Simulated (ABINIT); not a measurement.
# Excitons of BaZnBO3F (P-6): kernels and approximations, part 3 of 3

Wanted: excitons and ε₂ of BaZnBO3F (P-6), with cost.

ABINIT 10.8.3; LDA and many-body steps on it, plane waves. Known limits of the many-body steps: not at the basis limit; d shell near the gap, gap tends to lie low; no spin-orbit coupling; coarse k mesh; bindings not settled in the k mesh.

So far. Step 10 (Empty states on the mesh, 3×3×4 mesh, 48 bands): On this mesh the gap is 3.871 eV.

### Step 11. Denser, shifted k mesh (3×3×4)

This step: Bethe-Salpeter equation on LDA with a scissors shift, plane waves, norm-conserving pseudopotentials.

The input, run.abi:

```
acell 3*1.0 Angstrom
rprim 
  5.065789999979 0.000000000005 0.000000000000
  -2.532894999994 4.387102830216 0.000000000000
  0.000000000000 0.000000000000 4.279990000000
ntypat 5
znucl 56 30 5 8 9
natom 7
typat 1 2 3 4 4 4 5
xred 
  0.000000000000 0.000000000000 0.000000000000
  0.333333333333 0.666666666667 0.500000000000
  0.666666666667 0.333333333333 0.500000000000
  0.386200000000 0.313000000000 0.500000000000
  0.926800000000 0.613800000000 0.500000000000
  0.687000000000 0.073200000000 0.500000000000
  0.333333333333 0.666666666667 0.000000000000
pp_dirpath "pseudos"
pseudos "Ba.upf, Zn.upf, B.upf, O.upf, F.upf"
ecut 36
ngkpt 3 3 4
nshiftk 1
shiftk 0.11 0.21 0.31
kptopt 3
chksymbreak 0
istwfk *1
occopt 1
irdwfk 1
optdriver 99
bs_calctype 1
mbpt_sciss 2.233 eV
bs_loband 16
nband 37
bs_exchange_term 1
bs_coulomb_term 21
bs_coupling 0
bs_algorithm 2
bs_freq_mesh 0 13 0.1 eV
zcut 0.15 eV
ecuteps 3
ecutwfn 18
inclvkb 2
mdf_epsinf 2.9
irdden 1
bs_haydock_niter 300
bs_haydock_tol -0.02 0
indata_prefix "in"
outdata_prefix "out"
tmpdata_prefix "tmp"
```

Started as:

```console
OMP_NUM_THREADS=1 mpirun -n 4 abinit run.abi > log
```

Numbers of over 12 decimals in the logs are rounded to 6 here.

The log of the run:

```text
.Version 10.8.3 of ABINIT. v10.8.2 released Aug 2026.

 Symmetries : space group P-6 (#174); Bravais hP (primitive hexag.)
[... echo of the input left out ...]
== DATASET  1 ==================================================================
-   mpi_nproc: 4, omp_nthreads: 1 (-1 if OMP is not activated)

--- !DatasetInfo
iteration_state: {dtset: 1, }
dimensions: {natom: 7, nkpt: 36, mband: 37, nsppol: 1, nspinor: 1, nspden: 1, mpw: 2360, }
cutoff_energies: {ecut:  18.0, pawecutdg:  -1.0, }
[...]
0.1000   2.2631   0.0006   1.9913   0.0003   2.2413   0.0006
   0.2000   2.2637   0.0012   1.9916   0.0006   2.2419   0.0012
[...]
0.8000   2.2761   0.0050   1.9972   0.0023   2.2535   0.0047
   0.9000   2.2797   0.0057   1.9989   0.0026   2.2569   0.0053

== END DATASET(S) ==============================================================
================================================================================

 -outvars: echo values of variables after computation  --------
           etotal      0.0000000000E+00
            nband          37
             nkpt          36
          spgroup         174
 [... the other variables as echoed above ...]

 Calculation completed.
```

Numbers from this step:

```yaml
direct_gap_of_the_transition_levels: 6.673 eV
transitions_in_the_window: 4032
coulomb_term_of_one_mesh_cell: 0.9365 eV
```

### Step 12. Two recursion steps

Edit run.abi of step 11 so:

```diff
@@ -20,6 +20,6 @@
 ecut 36
-ngkpt 3 3 4
+ngkpt 3 3 2
 nshiftk 1
-shiftk 0.11 0.21 0.31
-kptopt 3
+shiftk 0 0 0
+kptopt 1
 chksymbreak 0
@@ -31,17 +31,15 @@
 mbpt_sciss 2.233 eV
-bs_loband 16
-nband 37
+bs_loband 25
+nband 31
 bs_exchange_term 1
-bs_coulomb_term 21
+bs_coulomb_term 11
 bs_coupling 0
 bs_algorithm 2
-bs_freq_mesh 0 13 0.1 eV
+bs_freq_mesh 0 9 0.05 eV
 zcut 0.15 eV
-ecuteps 3
+ecuteps 3.6
 ecutwfn 18
 inclvkb 2
-mdf_epsinf 2.9
-irdden 1
-bs_haydock_niter 300
-bs_haydock_tol -0.02 0
+irdscr 1
+bs_haydock_niter 2
 indata_prefix "in"
```

The log of the run:

```text
.Version 10.8.3 of ABINIT. v10.8.2 released Aug 2026.

 Symmetries : space group P-6 (#174); Bravais hP (primitive hexag.)
[... echo of the input left out ...]
== DATASET  1 ==================================================================
-   mpi_nproc: 4, omp_nthreads: 1 (-1 if OMP is not activated)

--- !DatasetInfo
iteration_state: {dtset: 1, }
dimensions: {natom: 7, nkpt: 6, mband: 31, nsppol: 1, nspinor: 1, nspden: 1, mpw: 2367, }
cutoff_energies: {ecut:  18.0, pawecutdg:  -1.0, }
electrons: {nelect:   5.80000000E+01, charge:   0.00000000E+00, occopt:   1.00000000E+00, tsmear:   1.00000000E-02, }

 Exciton: Calculation of dielectric properties by solving the Bethe-Salpeter equation
 in frequency domain and reciprocal space on a transitions basis set.
 Based on a program developed by L. Reining, V. Olevano, F. Sottile,
 S. Albrecht, and G. Onida. Incorporated in ABINIT by M. Giantomassi.

.Using double precision arithmetic ; gwpc =  8

[... cell and pseudopotentials left out ...]
--------------------------------------------------------------------------------

 ==== K-mesh for the wavefunctions ====
 Number of points in the irreducible wedge :     6
[... list of points left out ...]
 Together with  6 symmetry operations and time-reversal symmetry
 yields    18 points in the full Brillouin Zone.

 ==== Q-mesh for the screening function ====
 Number of points in the irreducible wedge :     6
[... list of points left out ...]
 Together with  6 symmetry operations and time-reversal symmetry
 yields    18 points in the full Brillouin Zone.

 vcoul_init : cutoff-mode = AUXILIARY_FUNCTION
 q-points for optical limit:   1
     1)      0.000010    0.000020    0.000030
 setmesh: FFT mesh size selected  =    24x   24x   24
          total number of points  =        13824

[...]
q = (  1.319462  0.000000  0.000000) [r.l.u.]
 q = (  0.000000  1.319462  0.000000) [r.l.u.]
 q = (  0.000000  0.000000  1.287247) [r.l.u.]
 q = (  1.523583 -0.761792  0.000000) [r.l.u.]
 q = (  0.000000  1.319462  0.000000) [r.l.u.]
 q = (  0.000000  0.000000  1.287247) [r.l.u.]
 Number of electrons calculated from density =   57.7708; Expected =   58.0000
 average of density, n =  0.090000
 r_s =    1.3843
 omega_plasma =   28.9386 [eV]

. Writing resonant excitonic Hamiltonian on file out_BSR; file size=   0.00 [Gb].
 Writing KS-RPA macroscopic dielectric function without local fields to file: out_RPA_NLF_MDF
 Writing GW-RPA macroscopic dielectric function without local fields to file: out_GW_NLF_MDF
 WARNING: Haydock algorithm did not converge within   2.00E-02 after 2 iterations.
 WARNING: Haydock algorithm did not converge within   2.00E-02 after 2 iterations.
 WARNING: Haydock algorithm did not converge within   2.00E-02 after 2 iterations.
 WARNING: Haydock algorithm did not converge within   2.00E-02 after 2 iterations.
 WARNING: Haydock algorithm did not converge within   2.00E-02 after 2 iterations.
 WARNING: Haydock algorithm did not converge within   2.00E-02 after 2 iterations.
 Writing EXC Macroscopic dielectric function to file: out_EXC_MDF

 Macroscopic dielectric function:
 omega [eV] <KS_RPA_nlf>  <GW_RPA_nlf>  <BSE>
   0.0000   1.3311   0.0000   1.2445   0.0000   1.1805   0.0000
   0.0500   1.3311   0.0001   1.2445   0.0001   1.1805  -0.0000
   0.1000   1.3312   0.0003   1.2445   0.0001   1.1805  -0.0000
[...]
0.4000   1.3326   0.0011   1.2450   0.0004   1.1804  -0.0000
   0.4500   1.3329   0.0012   1.2452   0.0005   1.1804  -0.0000

== END DATASET(S) ==============================================================
================================================================================

 -outvars: echo values of variables after computation  --------
           etotal      0.0000000000E+00
            nband          31
             nkpt           6
          spgroup         174
 [... the other variables as echoed above ...]

 Calculation completed.
```

The run ended normally, though the input holds a fault or crude settings.

The fault put into this input: two recursion steps.

### Step 13. The runs together

```csv
run,mesh,transitions,broadening (eV),direct gap (eV),lowest state (eV),binding (eV),mesh cell's term (eV),tallest peak (eV),height
triplet (no exchange term),3×3×2,486,0.15,6.421,5.332,1.089,1.180,-,-
beyond Tamm-Dancoff,3×3×2,486,0.15,6.421,5.380,1.041,1.180,7.70,2.81
model screening,3×3×2,1764,0.15,6.421,-,-,1.180,8.60,4.50
"denser, shifted k mesh (3×3×4)",3×3×4,4032,0.15,6.673,-,-,0.937,8.90,3.67
"denser, shifted k mesh (3×3×4)",3×3×4,4032,0.15,6.673,-,-,0.937,8.90,3.67
```

### Step 14. What came out

| Item | Value |
| --- | --- |
| triplet (no exchange term) | lowest state 5.332 eV (not settled in the k mesh) |
| beyond Tamm-Dancoff | lowest state 5.380 eV (not settled in the k mesh) |
| model screening | tallest peak 8.6 eV |
| denser, shifted k mesh (3×3×4) | tallest peak 8.9 eV |
| denser, shifted k mesh (3×3×4) | tallest peak 8.9 eV |

On the 3×3×2 mesh the lowest exciton lies at 5.332 eV, 1.089 eV below the direct gap; one cell of the mesh carries a screened Coulomb term of 1.18 eV by a cubic estimate, rough for this lattice, so this binding is not shown settled. The rigid shift leaves the direct gap −0.14 eV from the G0W0 value, so all exciton energies with it are off by about as much; bindings are little touched. Beyond Tamm-Dancoff, against «triplet (no exchange term)»: the lowest state moves by +0.048 eV (keys changed: bs_exchange_term and bs_coupling). Denser, shifted k mesh (3×3×4), against «model screening (3×3×2)»: the tallest peak goes from 8.60 eV to 8.90 eV (keys changed: ngkpt, shiftk, kptopt, nband, bs_freq_mesh, ecuteps and the band window). Denser, shifted k mesh (3×3×4), against «denser, shifted k mesh (3×3×4)»: the tallest peak stays. For «beyond Tamm-Dancoff» the program prints the energy to 0.01 eV alone, so further digits and smaller shifts mean nothing. A rigid shift treats all transitions alike. In the G0W0 table the openings from the upper filled bands to the empty bands at the same k run from +2.23 to +3.09 eV (median +2.64), where the shift is +2.23 eV, so peaks stand off by such differences. Lines within a few meV of each other can be one level split by numerical noise, or distinct levels. Screening is static and electronic alone, and only transitions inside the band window count. The 3×3×2 mesh is coarse for this cell, which bears on the long-range parts of exchange and screening. A d shell, filled or nearly so, lies near the gap. One-shot GW converges very slowly in bands there, not always from below, and on a semilocal start the gap tends to come out low; starts rich in exact exchange can overshoot instead. The many-body steps are scalar-relativistic: spin-orbit coupling is not in them.

[Paths, hosts, dates, memory and timing lines, banners, echoed tables and standing remarks are left out of the program output.]

[Logs are printed without paths, hosts, clocks, repeated set-up lines and the standing remarks that a program may print on its own settings, such as how far it seeks lower states.]

[Runs of the session that timed out or met a known fault of the program may be left out.]

[Hosts, paths, dates, database ids (printed as entryN), source tags and the programs' standing remarks are cut or masked in the printed files.]

[G0W0 gaps are taken among the corrected bands and points alone; a level outside them can change the order at an edge.]

[Where the unnamed code stands beside ABINIT at settings called matched, ABINIT's density can come from a denser mesh and the files from another edition; pairs whose starting gaps differed by over 0.03 eV were left out, so agreement reads better than it is.]
